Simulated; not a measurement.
# Decaying states in the gap of Ag3SI

How good a tunnel barrier is Ag3SI, and along which direction does it leak most?

Method: PBE DFT, plane waves, PAW files, in the first sound run; inputs show where later runs differ.

**1. The structure**

It takes space group Pm-3m (No. 221, cubic). Conventional cell: a = 5.010 Å, b = 5.010 Å, c = 5.010 Å, α = 90.00°, β = 90.00°, γ = 90.00°. Ag has 2 S at 2.50 Å and 8 Ag at 3.54 Å and 4 I at 3.54 Å nearest. S has 6 Ag at 2.50 Å nearest. Nearest to I lie 12 Ag at 3.54 Å. Farther neighbours and most contacts between anions are not listed.

**2. Band edges**

The energy window and the wavevectors of the next steps follow from the band edges, so these are searched first, off the mesh as well.

File input.yaml:

```yaml
crystal:
  lattice:
    - [5.009586, 0.0, 0.0]
    - [0.0, 5.009586, 0.0]
    - [0.0, 0.0, 5.009586]
  atoms:
    - { symbol: Ag, position: [0.5, 0.5, 0.0] }
    - { symbol: Ag, position: [0.5, 0.0, 0.5] }
    - { symbol: Ag, position: [0.0, 0.5, 0.5] }
    - { symbol: S, position: [0.5, 0.5, 0.5] }
    - { symbol: I, position: [0.0, 0.0, 0.0] }
kpoints:
  mp_grid: { grid: [5, 5, 5] }
  band_path: { path: [VBM, CBM], npoints: 30 }
scf:
  occupations: { method: fixed }
hamiltonian:
  xc: pbe
output:
  eigenvalues: true
```

Launch:

```
dft run input.yaml --threads 2 --pin off --max-ram 4096MiB --backend cpu --events-out ev --progress --plain --runs-dir out
```

Numbers of over 12 decimals in the logs are rounded to 6 here.

Log:

```text
Engine: dft, aarch64-unknown-linux-gnu
Pseudopotentials: kind: paw
Pseudopotential: Ag, paw, valence charge 19, recommended cutoff 420 eV (normal), Ag.paw
Pseudopotential: S, paw, valence charge 6, recommended cutoff 420 eV (normal), S.paw
Pseudopotential: I, paw, valence charge 17, recommended cutoff 420 eV (normal), I.paw
Functional definition: PBE
  parameter kappa = 0.804
  parameter beta = 0.066725
  exchange = pbe_x(kappa = kappa, mu = beta*pi^2/3)
  correlation = pbe_c(beta = beta)
Crystal: 5 atoms, lattice volume = 125.720 Å³
Basis set: ecut = 420 eV, 2517 PW (Γ)
Bands: 48, of which v1, the nominal top of the filled ones, is band 40 counted from 1 (39 counted from 0)
Symmetry: 48 space group operations
Space group: Pm-3m (ITA 221), of the structure as read, at distance tolerance 5.0e-5 Å
k-points: 10 of 125
Non-local potential: Ag, projectors of the file, l = 0: 3, l = 1: 2, l = 2: 2, l = 3: 1
Non-local potential: S, projectors of the file, l = 0: 2, l = 1: 2, l = 2: 2
Non-local potential: I, projectors of the file, l = 0: 2, l = 1: 2, l = 2: 2, l = 3: 2
PAW form: soft (Blöchl's): semilocal exchange-correlation on the pseudo side does not see the compensation charge
PAW one-centre angular grid: Ag, 590 points (default); XC on 64 Gauss nodes
PAW one-centre angular grid: S, 110 points (default); XC on 64 Gauss nodes
PAW one-centre angular grid: I, 590 points (default); XC on 64 Gauss nodes
Initial density: superposition of atomic densities (neutral atoms: chi_scale 0, normalization atom), corrected by the library's trained network
Initial wavefunctions: pseudopotential atomic-orbital guess
Functional: x = pbe(κ = 0.804, μ = 0.219515), c = pbe(β = 0.066725)
SCF iter   1: F=—  HF=-31186.829032 eV  |F-HF|=—  |Δ(HF+E_count)|=         —  Δρ=1.69e-3  dr2=9.87e-3  ethr=1.77e-3  ⟨swp⟩=5.1  Hψ=1457  notcnv=0  defer=54
preconditioner: auto → Resta (q_TF=auto, 2.530 Å⁻¹)  ε∞=7.5  [insulator: Δε(μ)=0.740 eV  Ē_g=8.797 eV  n_scr=32 (ndim 8)  ℏωp=22.5 eV  f_vac=0.023  ε∞_Penn≈7.5]
SCF iter   2: F=—  HF=-31186.829343 eV  |F-HF|=—  |Δ(HF+E_count)|=   3.11e-4  Δρ=6.19e-4  dr2=1.38e-3  ethr=1.23e-5  ⟨swp⟩=2.6  Hψ=835  notcnv=0  defer=57
SCF iter   3: F=—  HF=-31186.829181 eV  |F-HF|=—  |Δ(HF+E_count)|=   1.62e-4  Δρ=2.40e-4  dr2=1.21e-4  ethr=1.73e-6  ⟨swp⟩=2.0  Hψ=646  notcnv=0  defer=57
SCF iter   4: F=—  HF=-31186.829190 eV  |F-HF|=—  |Δ(HF+E_count)|=   8.57e-6  Δρ=1.05e-4  dr2=1.47e-5  ethr=1.52e-7  ⟨swp⟩=2.1  Hψ=683  notcnv=0  defer=57
SCF iter   5: F=—  HF=-31186.829204 eV  |F-HF|=—  |Δ(HF+E_count)|=   1.47e-5  Δρ=3.99e-5  dr2=2.35e-6  ethr=1.84e-8  ⟨swp⟩=2.3  Hψ=819  notcnv=0  defer=51
SCF iter   6: F=—  HF=-31186.829205 eV  |F-HF|=—  |Δ(HF+E_count)|=   5.50e-7  Δρ=1.42e-5  dr2=2.90e-7  ethr=2.94e-9  ⟨swp⟩=2.0  Hψ=680  notcnv=0  defer=52
SCF iter   7: F=-31186.829205 eV  HF=-31186.829205 eV  |F-HF|=1.05e-8  |Δ(HF+E_count)|=   1.09e-7  Δρ=3.40e-6  dr2=2.00e-8  ethr=1.25e-10  ⟨swp⟩=10.7  Hψ=1858  notcnv=0
SCF 1 converged in 7 iterations: F = -31186.829205 eV  dr2 = 2.00e-8
  greatest PAW one-centre occupation: 1.000 electrons in one spin orbital (limit 2), on the Ag atom at site 2 (counted from 0), in its partial waves of l = 0
NSCF: frozen V_eff on 20 k-points
NSCF: frozen V_eff on 20 k-points
[...]
SCF converged after 7 iterations
Free energy (F): -31186.829205 eV
Harris-Foulkes:  -31186.829205 eV  (|F-HF|=1.05e-8)
Internal energy: -31186.829205 eV  (E = F + TS)
E sigma→0 (E₀):  -31186.829205 eV
Fermi energy:    8.955019 eV
--- Per-component energies (eV) ---
  E_band       = -1413.580023
  E_kinetic    = 1877.873603
  E_local      = -10780.721286  (includes V_loc(G=0)·N_el)
  E_nonlocal   = 184.549376
  E_hartree    = 4942.190500
  E_xc         = -775.077362
  E_vxc        = -914.201634  (∫ρ·V_xc dr)
  E_paw        = -17128.799976  (= ΣΔE_a)
  E_vpaw       = -1665.458718  (= ΣTr[D̂ρ^β])
  E_aug_tail   = 0.000933  (compensation charges beyond the density's cutoff)
  E_ewald      = -9506.844994
  E_smearing   = -0.000000  (= −TS)
  E_closure    = -0.000000  (closes the sum)
  Σ components = -31186.829205   (vs F -31186.829205, Δ=0.00e0)
--- Band table (eV; the first three rows and the last of 10) ---
  k-point 0: bands = [... 36 lower, 6.4042, 7.6178, 7.6178, 7.6178, 9.6800, 11.1877, 11.1877, 16.7208, ... 4 higher]
  k-point 1: bands = [... 36 lower, 6.7130, 7.4992, 7.7626, 7.7626, 10.5980, 11.3180, 11.8389, 15.1825, ... 4 higher]
  k-point 2: bands = [... 36 lower, 7.0791, 7.4390, 7.9483, 7.9483, 11.6333, 11.9127, 13.1440, 13.8513, ... 4 higher]
  k-point 9: bands = [... 36 lower, 6.7568, 8.1881, 8.1881, 8.4743, 12.9786, 13.5888, 13.5888, 13.8919, ... 4 higher]
```

The job ended after 4.5 min (2 threads of Arm Neoverse N1, shared host; peak memory 0.39 GiB; 36 s of CPU time).

Numbers from this step:

| Item | Value |
| --- | --- |
| free energy | -31186.8292 eV |
| Fermi energy | 8.955 eV |
| gap on the k-mesh | 0.7249 eV |
| gap on path | 0.6121 eV, by band count; negative where bands overlap |
| direct gap on path | 1.122 eV |
| edge places on path | 0, 0.8869 1/A along the path |

Electronic bands along the path, in eV, zero at the Fermi level (highest filled level under fixed occupations); # counts the bands kept:

```tsv
point	#18	#19	#20	#21	#22	#23	#24	#25
VBM	-1.23	-0.56	0.11	0.11	1.24	2.35	4.88	4.88
halfway	-1.82	-0.95	-0.94	-0.56	2.18	3.05	3.74	4.98
CBM	-2.55	-1.34	-1.34	-1.34	0.72	2.23	2.23	7.77
```

The searched edges give 0.612 eV, under the 0.725 eV of the mesh, which misses an edge.

**3. Decaying states in the gap**

This step: PBE DFT, plane waves, PAW files; complex bands by layer matching along the plane's normal.

The same crystal is laid in a cell whose first two vectors span the (001) plane (indices of the standard conventional cell, whose axes can be ordered otherwise than in the bulk input). At fixed energy and wavevector in the plane the solver finds all kz, real and complex. A few wavevectors are listed, (0, 0), (0, -0.5) and (-0.5, -0.5) in units of the plane's reciprocal vectors; the slowest state needn't be among them.

Edit input.yaml of step 2 so:

```diff
@@ -13,3 +13,2 @@
   mp_grid: { grid: [5, 5, 5] }
-  band_path: { path: [VBM, CBM], npoints: 30 }
 scf:
@@ -20 +19,6 @@
   eigenvalues: true
+  transmission:
+    leads: [[0, 0]]
+    kpoints: [[0.0, 0.0], [0.0, -0.5], [-0.5, -0.5]]
+    e_range: [-1.0, 1.61]
+    de: 0.07
```

Log:

```text
[...]
Crystal: 5 atoms, lattice volume = 125.720 Å³
Basis set: ecut = 420 eV, 2517 PW (Γ)
Bands: 48, of which v1, the nominal top of the filled ones, is band 40 counted from 1 (39 counted from 0)
Symmetry: 48 space group operations
[...]
k-points: 10 of 125
[...]
SCF iter   1: F=—  HF=-31186.829032 eV  |F-HF|=—  |Δ(HF+E_count)|=         —  Δρ=1.69e-3  dr2=9.87e-3  ethr=1.77e-3  ⟨swp⟩=5.1  Hψ=1457  notcnv=0  defer=54
[...]
SCF iter   7: F=-31186.829205 eV  HF=-31186.829205 eV  |F-HF|=1.05e-8  |Δ(HF+E_count)|=   1.09e-7  Δρ=3.40e-6  dr2=2.00e-8  ethr=1.25e-10  ⟨swp⟩=10.7  Hψ=1858  notcnv=0
SCF 1 converged in 7 iterations: F = -31186.829205 eV  dr2 = 2.00e-8
[...]
transmission: 7 of 21 steps passed
transmission: 14 of 21 steps passed
transmission: 21 of 21 steps passed
SCF converged after 7 iterations
Free energy (F): -31186.829205 eV
[...]
Internal energy: -31186.829205 eV  (E = F + TS)
E sigma→0 (E₀):  -31186.829205 eV
Fermi energy:    8.955019 eV
[...]
--- Band table (eV; the first three rows and the last of 10) ---
  k-point 0: bands = [... 36 lower, 6.4042, 7.6178, 7.6178, 7.6178, 9.6800, 11.1877, 11.1877, 16.7208, ... 4 higher]
  k-point 1: bands = [... 36 lower, 6.7130, 7.4992, 7.7626, 7.7626, 10.5980, 11.3180, 11.8389, 15.1825, ... 4 higher]
  k-point 2: bands = [... 36 lower, 7.0791, 7.4390, 7.9483, 7.9483, 11.6333, 11.9127, 13.1440, 13.8513, ... 4 higher]
  k-point 9: bands = [... 36 lower, 6.7568, 8.1881, 8.1881, 8.4743, 12.9786, 13.5888, 13.5888, 13.8919, ... 4 higher]
--- Transmission ---
  basis      : 221 plane waves across, 7 finite elements along
  points     : 3, as listed
  energies   : 38 from -1.000000 to 1.590000 eV about the Fermi level, 0.070000 eV apart; the leads are filled to 0.362475 eV, and channels, transmission and decay are at 0.330000 eV
  crystal 0  : Ag3I1S1, at the sites [0, 0], period 5.0096 Å: whole cells are its period
    offset         : up to 0.0000 Å between an atom of the period and one for which it stands
    channels       : 0.000000e0 a spin
    conductance    : none, the energies end too early or step too widely for 300 K: set another output.transmission.e_range or a lower de, or, where they end at an eighth of basis.ecutwfc, a higher one
    slowest decay  : 0.1362 /Å at (0.0000, -0.5000)
```

Run time: 92 s. Hardware: 2 threads; peak memory 0.71 GiB.

This step gave:

```
level to which the leads are filled                       : 0.3625 eV from the Fermi level
decay constant at the filling level, zone centre          : 0.1366 Å⁻¹
decay constant at the filling level, slowest listed point : 0.1362 Å⁻¹
```

K parallel (0, 0); values up to 1.5 1/Å, a degenerate pair printed once or twice; energies at which all values exceed this have no row. Im kz of the slowest decaying states against energy, zero at the highest filled level on the SCF mesh:

```tsv
energy (eV)	decay 1 (Å⁻¹)	decay 2 (Å⁻¹)	decay 3 (Å⁻¹)	decay 4 (Å⁻¹)
-1.00	0.189	0.294	0.468	1.01
-0.79	0.202	0.311	0.501	1.03
-0.65	0.204	0.356	0.520	1.05
-0.44	0.201	0.404	0.544	1.16
-0.23	0.191	0.438	0.565	1.13
-0.09	0.182	0.457	0.578	1.11
-0.02	0.177	0.465	0.584	1.10
0.12	0.163	0.479	0.497	0.696
0.26	0.147	0.457	0.492	0.758
0.47	0.112	0.416	0.507	0.833
0.68	0.0485	0.383	0.519	0.900
0.82	0.362	0.525	0.945	1.02
1.03	0.332	0.533	0.869	1.02
1.24	0.300	0.539	0.737	1.10
1.38	0.278	0.541	0.665	1.17
1.59	0.242	0.543	0.563	1.26
```

K parallel (0, -0.5); values up to 1.5 1/Å, a degenerate pair printed once or twice; energies at which all values exceed this have no row. The Im kz of the slowest decaying states by energy, zero at the highest filled level on the SCF mesh:

```tsv
energy (eV)	decay 1 (Å⁻¹)	decay 2 (Å⁻¹)	decay 3 (Å⁻¹)	decay 4 (Å⁻¹)
-1.00	0.0482	0.0841	0.242	0.518
-0.86	0.298	0.509	0.635	0.961
-0.72	0.340	0.501	0.605	0.972
-0.58	0.372	0.492	0.581	0.981
-0.51	0.134	0.386	0.489	0.572
-0.37	0.241	0.411	0.482	0.556
-0.23	0.301	0.431	0.477	0.544
-0.09	0.343	0.448	0.475	0.533
-0.02	0.359	0.456	0.476	0.529
0.05	0.374	0.463	0.478	0.524
0.19	0.0858	0.109	0.399	0.475
0.26	0.115	0.146	0.409	0.481
0.40	0.152	0.186	0.426	0.491
0.54	0.175	0.201	0.440	0.499
0.68	0.191	0.199	0.452	0.493
0.82	0.184	0.200	0.461	0.487
0.96	0.157	0.206	0.468	0.481
1.10	0.114	0.208	0.473	0.474
1.17	0.0806	0.208	0.471	0.475
1.31	0.205	0.462	0.464	0.478
1.45	0.199	0.424	0.457	0.479
1.59	0.190	0.390	0.450	0.480
```

K parallel (0, -0.5). Re kz of states that move upwards against energy, zero at the highest filled level on the SCF mesh:

```tsv
energy (eV)	channel 1 (Å⁻¹)	channel 2 (Å⁻¹)	channel 3 (Å⁻¹)
-1.00	0.158	-	-
-0.86	0.135	0.192	0.234
-0.72	0.209	0.227	0.372
-0.65	0.242	0.245	0.445
-0.51	0.284	0.301	-
-0.37	0.327	0.357	-
-0.23	0.376	0.413	-
-0.16	0.405	0.441	-
-0.02	0.475	0.505	-
0.12	-	-	-
0.26	-	-	-
0.33	-	-	-
0.47	-	-	-
0.61	-	-	-
0.75	-	-	-
0.82	-	-	-
0.96	-	-	-
1.10	-	-	-
1.24	-0.605	-	-
1.31	-0.538	-	-
1.45	-0.473	-	-
1.59	-0.425	-	-
```

K parallel (-0.5, -0.5); values up to 1.5 1/Å, a degenerate pair printed once or twice; energies at which all values exceed this have no row. Im kz of the slowest decaying states against energy, zero at the highest filled level on the SCF mesh:

```tsv
energy (eV)	decay 1 (Å⁻¹)	decay 2 (Å⁻¹)	decay 3 (Å⁻¹)	decay 4 (Å⁻¹)
-1.00	0.148	0.365	0.771	0.915
-0.93	0.113	0.349	0.779	0.926
-0.79	0.167	0.324	0.794	0.946
-0.72	0.254	0.314	0.802	0.956
-0.58	0.297	0.358	0.817	0.974
-0.51	0.0573	0.289	0.395	0.825
-0.37	0.105	0.276	0.454	0.840
-0.30	0.120	0.269	0.479	0.847
-0.16	0.143	0.256	0.519	0.863
-0.09	0.152	0.250	0.537	0.871
-0.02	0.160	0.244	0.552	0.879
0.05	0.167	0.237	0.567	0.888
0.12	0.0362	0.173	0.230	0.580
0.26	0.161	0.182	0.216	0.604
0.33	0.186	0.194	0.209	0.614
0.47	0.191	0.193	0.244	0.633
0.54	0.185	0.193	0.265	0.642
0.68	0.166	0.196	0.301	0.657
0.75	0.156	0.196	0.317	0.664
0.89	0.133	0.196	0.346	0.677
0.96	0.119	0.195	0.359	0.682
1.10	0.0838	0.192	0.384	0.693
1.17	0.0584	0.190	0.396	0.697
1.31	0.184	0.419	0.706	1.10
1.38	0.181	0.431	0.709	1.10
1.52	0.172	0.454	0.716	1.05
1.59	0.167	0.466	0.719	1.00
```

K parallel (-0.5, -0.5). The Re kz of states that move upwards by energy, zero at the highest filled level on the SCF mesh:

```tsv
energy (eV)	channel 1 (Å⁻¹)	channel 2 (Å⁻¹)	channel 3 (Å⁻¹)
-1.00	-0.184	0.303	-
-0.86	-0.147	0.517	-
-0.72	-0.491	-0.491	-0.103
-0.65	-0.452	-0.452	-0.0751
-0.51	-0.387	-0.387	-
-0.37	-0.327	-0.327	-
-0.23	-0.267	-0.267	-
-0.16	-0.235	-0.235	-
-0.02	-0.160	-0.160	-
0.12	-	-	-
0.26	-	-	-
0.33	-	-	-
0.47	-	-	-
0.61	-	-	-
0.75	-	-	-
0.82	-	-	-
0.96	-	-	-
1.10	-	-	-
1.24	0.0159	-	-
1.31	0.0630	-	-
1.45	0.108	-	-
1.59	0.139	-	-
```

At the listed wavevectors the last open channel is at +0.05 eV and the next at +0.75 eV on the grid. At +0.33 eV, the grid energy nearest the filling level (the middle of the gap on the SCF mesh), the slowest state at the listed wavevectors decays with κ = 0.136 Å⁻¹, its amplitude falling by e over 7.3 Å. Through 1 nm of this crystal that state's transmission falls by exp(−2 × 0.136 Å⁻¹ × 10 Å) = 0.066.

**4. Decay over the two-dimensional zone**

The listed points could miss the slowest state, so one energy near mid-gap is solved on a mesh of 12×12.

Edit input.yaml of step 3 so:

```diff
@@ -19,6 +19,2 @@
   eigenvalues: true
-  transmission:
-    leads: [[0, 0]]
-    kpoints: [[0.0, 0.0], [0.0, -0.5], [-0.5, -0.5]]
-    e_range: [-1.0, 1.61]
-    de: 0.07
+  transmission: { leads: [[0, 0]], kmesh: [12, 12], e_range: [0.31, 0.32], de: 0.05 }
```

Log:

```text
[...]
Crystal: 5 atoms, lattice volume = 125.720 Å³
Basis set: ecut = 420 eV, 2517 PW (Γ)
Bands: 48, of which v1, the nominal top of the filled ones, is band 40 counted from 1 (39 counted from 0)
Symmetry: 48 space group operations
[...]
k-points: 10 of 125
[...]
SCF iter   1: F=—  HF=-31186.829032 eV  |F-HF|=—  |Δ(HF+E_count)|=         —  Δρ=1.69e-3  dr2=9.87e-3  ethr=1.77e-3  ⟨swp⟩=5.1  Hψ=1457  notcnv=0  defer=54
[...]
SCF iter   7: F=-31186.829205 eV  HF=-31186.829205 eV  |F-HF|=1.05e-8  |Δ(HF+E_count)|=   1.09e-7  Δρ=3.40e-6  dr2=2.00e-8  ethr=1.25e-10  ⟨swp⟩=10.7  Hψ=1858  notcnv=0
SCF 1 converged in 7 iterations: F = -31186.829205 eV  dr2 = 2.00e-8
[...]
transmission: 28 of 196 steps passed
transmission: 56 of 196 steps passed
[...]
transmission: 196 of 196 steps passed
SCF converged after 7 iterations
Free energy (F): -31186.829205 eV
[...]
Internal energy: -31186.829205 eV  (E = F + TS)
E sigma→0 (E₀):  -31186.829205 eV
Fermi energy:    8.955019 eV
[...]
--- Band table (eV; the first three rows and the last of 10) ---
  k-point 0: bands = [... 36 lower, 6.4042, 7.6178, 7.6178, 7.6178, 9.6800, 11.1877, 11.1877, 16.7208, ... 4 higher]
  k-point 1: bands = [... 36 lower, 6.7130, 7.4992, 7.7626, 7.7626, 10.5980, 11.3180, 11.8389, 15.1825, ... 4 higher]
  k-point 2: bands = [... 36 lower, 7.0791, 7.4390, 7.9483, 7.9483, 11.6333, 11.9127, 13.1440, 13.8513, ... 4 higher]
  k-point 9: bands = [... 36 lower, 6.7568, 8.1881, 8.1881, 8.4743, 12.9786, 13.5888, 13.5888, 13.8919, ... 4 higher]
--- Transmission ---
  basis      : 221 plane waves across, 7 finite elements along
  points     : 28, standing for a mesh of 12 x 12
  energies   : 1 from 0.310000 to 0.310000 eV about the Fermi level; the leads are filled to 0.362475 eV, and channels, transmission and decay are at 0.310000 eV
  crystal 0  : Ag3I1S1, at the sites [0, 0], period 5.0096 Å: whole cells are its period
[...]
channels       : 0.000000e0 a spin
    conductance    : none, crystal 0 has no channel at the energies, or these end too early or step too widely for 300 K: set another output.transmission.e_range or a lower de, or, where they end at an eighth of basis.ecutwfc, a higher one
    slowest decay  : 0.1308 /Å at (0.5000, 0.0000)
```

Run time: 78 s. Hardware: 2 threads; peak memory 0.78 GiB; 2.6 min of CPU time.

Numbers from this step:

| Item | Value |
| --- | --- |
| least decay constant on the mesh | 0.1308 Å⁻¹ |

Slowest decay constant (1/Å; 0 where a channel is open) over k1 and k2. At 0.3100 eV from the Fermi level.

Values, 12 rows by 12 columns:
```
0.197 0.204 0.222 0.251 0.278 0.242 0.170 0.242 0.278 0.251 0.222 0.204
0.223 0.222 0.230 0.254 0.288 0.298 0.229 0.298 0.288 0.254 0.230 0.222
0.258 0.251 0.254 0.280 0.322 0.368 0.314 0.368 0.322 0.280 0.254 0.251
0.279 0.278 0.288 0.322 0.331 0.301 0.290 0.301 0.331 0.322 0.288 0.278
0.205 0.242 0.298 0.368 0.301 0.214 0.181 0.214 0.301 0.368 0.298 0.242
0.131 0.170 0.229 0.314 0.290 0.181 0.140 0.181 0.290 0.314 0.229 0.170
0.205 0.242 0.298 0.368 0.301 0.214 0.181 0.214 0.301 0.368 0.298 0.242
0.279 0.278 0.288 0.322 0.331 0.301 0.290 0.301 0.331 0.322 0.288 0.278
0.258 0.251 0.254 0.280 0.322 0.368 0.314 0.368 0.322 0.280 0.254 0.251
0.223 0.222 0.230 0.254 0.288 0.298 0.229 0.298 0.288 0.254 0.230 0.222
0.197 0.204 0.222 0.251 0.278 0.242 0.170 0.242 0.278 0.251 0.222 0.204
0.185 0.197 0.223 0.258 0.279 0.205 0.131 0.205 0.279 0.258 0.223 0.197
```
Columns: k1 (b1) from -0.5 to 0.417; rows upwards: k2 (b2) from -0.5 to 0.417.

The least value on the mesh is 0.131 Å⁻¹ at +0.31 eV. At that energy the listed points give about 0.130 Å⁻¹ by interpolation, so the mesh holds no clearly slower state.

(Continued in part 2 of 2.)

[Logs are printed without paths, hosts, clocks, repeated set-up lines and the standing remarks that a program may print on its own settings, such as how far it seeks lower states.]

[Hosts, paths, dates, database ids (printed as entryN), source tags and the programs' standing remarks are cut or masked in the printed files.]
